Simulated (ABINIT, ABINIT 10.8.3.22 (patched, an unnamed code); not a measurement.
# Converging GW for Be2C (Fm-3m) in ABINIT

Aim: raise bands and screening cutoff together for Be2C (Fm-3m) and follow gap and time.

Method: PBE and many-body steps on it, plane waves, in ABINIT 10.8.3.22 (patched build).

The database entry behind the starting cell differs from later determinations by our own check (0.1 to 0.3 % short, probably kX units), so it need not match the best structure at ambient conditions.

### 1. Set-up

It takes space group Fm-3m (No. 225, cubic). Conventional cell: a = 4.330 Å, b = 4.330 Å, c = 4.330 Å, α = 90.00°, β = 90.00°, γ = 90.00°. Be has 4 C at 1.87 Å nearest. C has 8 Be at 1.87 Å nearest. Farther neighbours are not listed.

The cell and positions come from the Crystallography Open Database and are kept as given unless a step says otherwise.

### 2. Empty states on the mesh, 4×4×4 mesh, 72 bands

This step: ABINIT 10.8.3.22 (patched build); DFT, PBE, plane waves, norm-conserving pseudopotentials.

The sums over transitions need many empty states on a uniform mesh; this step solves for them.

The input, run.abi:

```
acell 3*1.0 Angstrom
rprim 
  -0.000000000000 2.165000000000 2.165000000000
  2.165000000000 0.000000000000 2.165000000000
  2.165000000000 2.165000000000 -0.000000000000
ntypat 2
znucl 4 6
natom 3
typat 1 1 2
xred 
  0.250000000000 0.250000000000 0.250000000000
  0.750000000000 0.750000000000 0.750000000000
  0.000000000000 0.000000000000 0.000000000000
pp_dirpath "pseudos"
pseudos "Be.upf, C.upf"
ecut 38
ngkpt 4 4 4
nshiftk 1
shiftk 0 0 0
kptopt 1
chksymbreak 0
iscf -2
irdden 1
istwfk *1
nband 72
nbdbuf 6
tolwfr 1e-09
nstep 60
prtvol 0
indata_prefix "in"
outdata_prefix "out"
tmpdata_prefix "tmp"
```

Command:

```console
abinit run.abi > log
```

Numbers of over 12 decimals in the logs are rounded to 6 here.

Log:

```text
.Version 10.8.3.22 of ABINIT. v10.8.2 released Aug 2026.

 Symmetries : space group Fm -3 m (#225); Bravais cF (face-center cubic)
[... echo of the input left out ...]
== DATASET  1 ==================================================================
-   mpi_nproc: 1, omp_nthreads: -1 (-1 if OMP is not activated)

--- !DatasetInfo
iteration_state: {dtset: 1, }
dimensions: {natom: 3, nkpt: 8, mband: 72, nsppol: 1, nspinor: 1, nspden: 1, mpw: 1540, }
cutoff_energies: {ecut:  38.0, pawecutdg:  -1.0, }
[...]
3.17327    3.17327    3.17672    3.72309    3.93091    4.09955    4.09955    4.09955
   4.28677    4.28677    4.42579    4.42579    4.42579    4.67263    4.67263    4.67745
 prteigrs : prtvol=0 or 1, do not print more k-points.

== END DATASET(S) ==============================================================
================================================================================

 -outvars: echo values of variables after computation  --------
            nband          72
             nkpt           8
          spgroup         225
 [... the other variables as echoed above ...]

 Calculation completed.
```

Wall time 17 s (1 MPI rank of Arm Neoverse V1, shared host); peak memory 0.07 GiB.

Numbers from this step:

- gap: 1.174 eV
- k of the valence top: 0, 0, 0
- k of the conduction bottom: 0.5, 0.5, 0
- least direct gap: 4.172 eV
- k points computed: 8
- lowest point of the top converged band, above the valence top: 102.4375 eV

On this mesh the gap is 1.174 eV.

The density comes from a self-consistent run that is not shown.

### 3. Screening, 4×4×4 mesh, 14 bands, screening to 76.2 eV

The RPA dielectric matrix is built and inverted for each q.

This step: RPA screening on PBE, plane waves, norm-conserving pseudopotentials.

Edit run.abi of step 2 so:

```diff
@@ -21,10 +21,11 @@
 chksymbreak 0
-iscf -2
-irdden 1
 istwfk *1
-nband 72
-nbdbuf 6
-tolwfr 1e-09
-nstep 60
-prtvol 0
+occopt 1
+irdwfk 1
+optdriver 3
+nband 14
+ecuteps 2.8
+inclvkb 2
+awtr 1
+symchi 1
 indata_prefix "in"
```

Command:

```console
abinit run.abi > log
```

Log:

```text
.Version 10.8.3.22 of ABINIT. v10.8.2 released Aug 2026.

 Symmetries : space group Fm -3 m (#225); Bravais cF (face-center cubic)
[... echo of the input left out ...]
== DATASET  1 ==================================================================
-   mpi_nproc: 1, omp_nthreads: -1 (-1 if OMP is not activated)

--- !DatasetInfo
iteration_state: {dtset: 1, }
dimensions: {natom: 3, nkpt: 8, mband: 14, nsppol: 1, nspinor: 1, nspden: 1, mpw: 1540, }
cutoff_energies: {ecut:  38.0, pawecutdg:  -1.0, }
electrons: {nelect:   1.20000000E+01, charge:   0.00000000E+00, occopt:   1.00000000E+00, tsmear:   1.00000000E-02, }

 SCREENING: Calculation of the susceptibility and dielectric matrices

 Based on a program developped by R.W. Godby, V. Olevano, G. Onida, and L. Reining.
 Incorporated in ABINIT by V. Olevano, G.-M. Rignanese, and M. Torrent.
.Using double precision arithmetic ; gwpc =  8

[... cell and pseudopotentials left out ...]
--------------------------------------------------------------------------------

 ==== K-mesh for the wavefunctions ====
 Number of points in the irreducible wedge :     8
[... list of points left out ...]
 Together with 48 symmetry operations and time-reversal symmetry
 yields    64 points in the full Brillouin Zone.

 ==== Q-mesh for the screening function ====
 Number of points in the irreducible wedge :     8
[... list of points left out ...]
 Together with 48 symmetry operations and time-reversal symmetry
 yields    64 points in the full Brillouin Zone.

 setmesh: FFT mesh size selected  =    24x   24x   24
          total number of points  =        13824

 vcoul_init : cutoff-mode = AUXILIARY_FUNCTION
 q-points for optical limit:   1
     1)      0.000010    0.000020    0.000030

- screening: taking advantage of time-reversal symmetry
- Maximum band index for partially occupied states nbvw = 6
- Remaining bands to be divided among processors   nbcw = 8
- Number of bands treated by each node ~8

 Number of electrons calculated from density =   12.0000; Expected =   12.0000
 average of density, n =  0.087616
 r_s =    1.3967
 omega_plasma =   28.5526 [eV]

 calculating chi0 at frequencies [eV] :
  1    0.000000E+00    0.000000E+00
  2    0.000000E+00    2.855263E+01

--------------------------------------------------------------------------------
  q-point number  1        q = ( 0.000000, 0.000000, 0.000000) [r.l.u.]
--------------------------------------------------------------------------------
[... chi0 elements left out ...]
 For q-point:  0.000010 0.000020 0.000030
  dielectric constant =   8.3501
  dielectric constant without local fields =   8.9576

  Average fulfillment of the sum rule on Im[epsilon] for q-point    1 :     17.95  [%]
[... wings left out ...]
  q-point number  2        q = ( 0.250000, 0.000000, 0.000000) [r.l.u.]
--------------------------------------------------------------------------------
[... chi0 elements left out ...]
  Average fulfillment of the sum rule on Im[epsilon] for q-point    2 :     51.16  [%]

 [... 6 further q-points ...]
```

Wall time 3 s (1 MPI rank); peak memory 0.1 GiB.

Numbers from this step:

```
ε∞ with local fields, on this mesh, along the program's q direction : 8.350
the same without local fields                                       : 8.958
plasma frequency                                                    : 28.55 eV
plane waves in the screening matrix                                 : 27
```

Local fields lower ε∞ by 7 %. On a Γ-centred mesh this coarse the value itself is usually too large, while a short band sum pulls it down.

### 4. 14 bands, 76.2 eV

The self-energy is evaluated for the states that the input lists, and the levels follow from it, in one-shot runs by the linearised quasiparticle equation.

This step: G0W0 on PBE, plane waves, norm-conserving pseudopotentials.

Edit run.abi of step 3 so:

```diff
@@ -24,8 +24,17 @@
 irdwfk 1
-optdriver 3
+optdriver 4
 nband 14
+gwcalctyp 0
+ecutsigx 38
+symsigma 1
+nkptgw 2
+kptgw 
+  0.0000000000 0.0000000000 0.0000000000
+  0.5000000000 0.5000000000 0.0000000000
+bdgw 
+  4 9
+  5 8
 ecuteps 2.8
-inclvkb 2
-awtr 1
-symchi 1
+irdscr 1
+ppmodel 1
 indata_prefix "in"
```

Command:

```console
abinit run.abi > log
```

Log:

```text
.Version 10.8.3.22 of ABINIT. v10.8.2 released Aug 2026.

 Symmetries : space group Fm -3 m (#225); Bravais cF (face-center cubic)
[... echo of the input left out ...]
== DATASET  1 ==================================================================
-   mpi_nproc: 1, omp_nthreads: -1 (-1 if OMP is not activated)

--- !DatasetInfo
iteration_state: {dtset: 1, }
dimensions: {natom: 3, nkpt: 8, mband: 14, nsppol: 1, nspinor: 1, nspden: 1, mpw: 1540, }
cutoff_energies: {ecut:  38.0, pawecutdg:  -1.0, }
electrons: {nelect:   1.20000000E+01, charge:   0.00000000E+00, occopt:   1.00000000E+00, tsmear:   1.00000000E-02, }

 SIGMA: Calculation of the GW corrections

 Based on a program developped by R.W. Godby, V. Olevano, G. Onida, and L. Reining.
 Incorporated in ABINIT by V. Olevano, G.-M. Rignanese, and M. Torrent.
.Using double precision arithmetic ; gwpc =  8

[... cell and pseudopotentials left out ...]
--------------------------------------------------------------------------------

 ==== K-mesh for the wavefunctions ====
 Number of points in the irreducible wedge :     8
[... list of points left out ...]
 Together with 48 symmetry operations and time-reversal symmetry
 yields    64 points in the full Brillouin Zone.

 ==== Q-mesh for screening function ====
 Number of points in the irreducible wedge :     8
[... list of points left out ...]
 Together with 48 symmetry operations and time-reversal symmetry
 yields    64 points in the full Brillouin Zone.

 vcoul_init : cutoff-mode = AUXILIARY_FUNCTION
 q-points for optical limit:   1
     1)      0.000010    0.000020    0.000030
 setmesh: FFT mesh size selected  =    36x   36x   36
          total number of points  =        46656

 Number of electrons calculated from density =   12.0000; Expected =   12.0000
 average of density, n =  0.087616
 r_s =    1.3967
 omega_plasma =   28.5526 [eV]

 === KS Band Gaps ===
  >>>> For spin  1
   Minimum direct gap =   4.1717 [eV], located at k-point      :   0.0000  0.0000  0.0000
   Fundamental gap    =   1.1744 [eV], Top of valence bands at :   0.0000  0.0000  0.0000
                                       Bottom of conduction at :   0.5000  0.5000  0.0000
 SIGMA fundamental parameters:
 PLASMON POLE MODEL  1
 number of plane-waves for SigmaX                 1471
 number of plane-waves for SigmaC and W             27
 number of plane-waves for wavefunctions          1471
 number of bands                                    14
 number of independent spin polarizations            1
 number of spinorial components                      1
 number of k-points in IBZ                           8
 number of q-points in IBZ                           8
 number of symmetry operations                      48
 number of k-points in BZ                           64
 number of q-points in BZ                           64
 number of frequencies for dSigma/dE                 9
 frequency step for dSigma/dE [eV]                0.25
 number of omega for Sigma on real axis              0
 max omega for Sigma on real axis  [eV]           0.00
 zcut for avoiding poles [eV]                     0.10

 EPSILON^-1 parameters (SCR file):
 dimension of the eps^-1 matrix on file             27
 dimension of the eps^-1 matrix used                27
 number of plane-waves for wavefunctions          1471
 number of bands                                    14
 number of q-points in IBZ                           8
 number of frequencies                               2
 number of real frequencies                          1
 number of imag frequencies                          1

 matrix elements of self-energy operator (all in [eV])

 Perturbative Calculation

--- !SelfEnergy_ee
iteration_state: {dtset: 1, }
kpoint     : [   0.000,    0.000,    0.000, ]
spin       : 1
KS_gap     :    4.172
QP_gap     :    5.211
Delta_QP_KS:    1.039
data: !SigmaeeData |
     Band     E0 <VxcDFT>   SigX SigC(E0)      Z dSigC/dE  Sig(E)    E-E0       E
        4   8.015 -15.028 -17.183   3.068   0.816  -0.226 -14.284   0.745   8.759
        5   8.015 -15.028 -17.183   3.068   0.816  -0.226 -14.284   0.745   8.759
        6   8.015 -15.028 -17.183   3.068   0.816  -0.226 -14.284   0.745   8.759
        7  12.187 -11.931  -6.659  -3.139   0.836  -0.196 -10.147   1.784  13.970
        8  12.187 -11.931  -6.659  -3.139   0.836  -0.196 -10.147   1.784  13.970
        9  12.187 -11.931  -6.659  -3.139   0.836  -0.196 -10.147   1.784  13.970

--- !SelfEnergy_ee
iteration_state: {dtset: 1, }
kpoint     : [   0.500,    0.500,    0.000, ]
spin       : 1
KS_gap     :    5.895
QP_gap     :    6.905
Delta_QP_KS:    1.010
data: !SigmaeeData |
     Band     E0 <VxcDFT>   SigX SigC(E0)      Z dSigC/dE  Sig(E)    E-E0       E
        5   3.294 -13.356 -17.222   4.022   0.794  -0.259 -13.232   0.124   3.418
        6   3.294 -13.356 -17.222   4.022   0.794  -0.259 -13.232   0.124   3.418
        7   9.189 -11.110  -6.719  -3.035   0.836  -0.196  -9.977   1.133  10.323
        8  13.803 -12.523  -6.887  -3.648   0.829  -0.207 -10.876   1.648  15.450

== END DATASET(S) ==============================================================
================================================================================

 -outvars: echo values of variables after computation  --------
           etotal      0.0000000000E+00
            nband          14
             nkpt           8
          spgroup         225
 [... the other variables as echoed above ...]

 Calculation completed.
```

It took 2.2 s on 1 MPI rank; peak memory 0.12 GiB.

This step gave:

* G0W0 gap on the points computed: 1.564 eV
* starting gap on the mesh: 1.174 eV
* k of the valence top: 0, 0, 0
* k of the conduction bottom: 0.5, 0.5, 0
* Z at the valence top: 0.816
* Z at the conduction bottom: 0.836
* least direct G0W0 gap on the computed points: 5.211 eV

The gap on the mesh goes from 1.17 eV to 1.56 eV, a correction of +0.39 eV.

### 5. Screening, 4×4×4 mesh, 30 bands, screening to 141.5 eV

This step: RPA screening on PBE, plane waves, norm-conserving pseudopotentials.

Edit run.abi of step 4 so:

```diff
@@ -24,17 +24,8 @@
 irdwfk 1
-optdriver 4
-nband 14
-gwcalctyp 0
-ecutsigx 38
-symsigma 1
-nkptgw 2
-kptgw 
-  0.0000000000 0.0000000000 0.0000000000
-  0.5000000000 0.5000000000 0.0000000000
-bdgw 
-  4 9
-  5 8
-ecuteps 2.8
-irdscr 1
-ppmodel 1
+optdriver 3
+nband 30
+ecuteps 5.2
+inclvkb 2
+awtr 1
+symchi 1
 indata_prefix "in"
```

Command:

```console
abinit run.abi > log
```

Log:

```text
.Version 10.8.3.22 of ABINIT. v10.8.2 released Aug 2026.

 Symmetries : space group Fm -3 m (#225); Bravais cF (face-center cubic)
[... echo of the input left out ...]
== DATASET  1 ==================================================================
-   mpi_nproc: 1, omp_nthreads: -1 (-1 if OMP is not activated)

--- !DatasetInfo
iteration_state: {dtset: 1, }
dimensions: {natom: 3, nkpt: 8, mband: 30, nsppol: 1, nspinor: 1, nspden: 1, mpw: 1540, }
cutoff_energies: {ecut:  38.0, pawecutdg:  -1.0, }
electrons: {nelect:   1.20000000E+01, charge:   0.00000000E+00, occopt:   1.00000000E+00, tsmear:   1.00000000E-02, }

 SCREENING: Calculation of the susceptibility and dielectric matrices

 Based on a program developped by R.W. Godby, V. Olevano, G. Onida, and L. Reining.
 Incorporated in ABINIT by V. Olevano, G.-M. Rignanese, and M. Torrent.
.Using double precision arithmetic ; gwpc =  8

[... cell and pseudopotentials left out ...]
--------------------------------------------------------------------------------

 ==== K-mesh for the wavefunctions ====
 Number of points in the irreducible wedge :     8
[... list of points left out ...]
 Together with 48 symmetry operations and time-reversal symmetry
 yields    64 points in the full Brillouin Zone.

 ==== Q-mesh for the screening function ====
 Number of points in the irreducible wedge :     8
[... list of points left out ...]
 Together with 48 symmetry operations and time-reversal symmetry
 yields    64 points in the full Brillouin Zone.

 setmesh: FFT mesh size selected  =    24x   24x   24
          total number of points  =        13824

 vcoul_init : cutoff-mode = AUXILIARY_FUNCTION
 q-points for optical limit:   1
     1)      0.000010    0.000020    0.000030

- screening: taking advantage of time-reversal symmetry
- Maximum band index for partially occupied states nbvw = 6
- Remaining bands to be divided among processors   nbcw = 24
- Number of bands treated by each node ~24

 Number of electrons calculated from density =   12.0000; Expected =   12.0000
 average of density, n =  0.087616
 r_s =    1.3967
 omega_plasma =   28.5526 [eV]

 calculating chi0 at frequencies [eV] :
  1    0.000000E+00    0.000000E+00
  2    0.000000E+00    2.855263E+01

--------------------------------------------------------------------------------
  q-point number  1        q = ( 0.000000, 0.000000, 0.000000) [r.l.u.]
--------------------------------------------------------------------------------
[... chi0 elements left out ...]
 For q-point:  0.000010 0.000020 0.000030
  dielectric constant =   8.2592
  dielectric constant without local fields =   9.0163

  Average fulfillment of the sum rule on Im[epsilon] for q-point    1 :     51.53  [%]
[... wings left out ...]
  q-point number  2        q = ( 0.250000, 0.000000, 0.000000) [r.l.u.]
--------------------------------------------------------------------------------
[... chi0 elements left out ...]
  Average fulfillment of the sum rule on Im[epsilon] for q-point    2 :     71.07  [%]

 [... 6 further q-points ...]
```

Wall time 6 s (1 MPI rank); peak memory 0.12 GiB.

This step gave:

```
ε∞ with local fields, on this mesh, along the program's q direction : 8.259
the same without local fields                                       : 9.016
plasma frequency                                                    : 28.55 eV
plane waves in the screening matrix                                 : 65
```

(Continued in part 2 of 2.)

[Paths, hosts, dates, memory and timing lines, banners, echoed tables and standing remarks are left out of the program output.]

[Logs are printed without paths, hosts, clocks, repeated set-up lines and the standing remarks that a program may print on its own settings, such as how far it seeks lower states.]

[Runs of the session that timed out or met a known fault of the program may be left out.]

[Hosts, paths, dates, database ids (printed as entryN), source tags and the programs' standing remarks are cut or masked in the printed files.]

[G0W0 gaps are taken among the corrected bands and points alone; a level outside them can change the order at an edge.]

[Where the unnamed code stands beside ABINIT at settings called matched, ABINIT's density can come from a denser mesh and the files from another edition; pairs whose starting gaps differed by over 0.03 eV were left out, so agreement reads better than it is.]
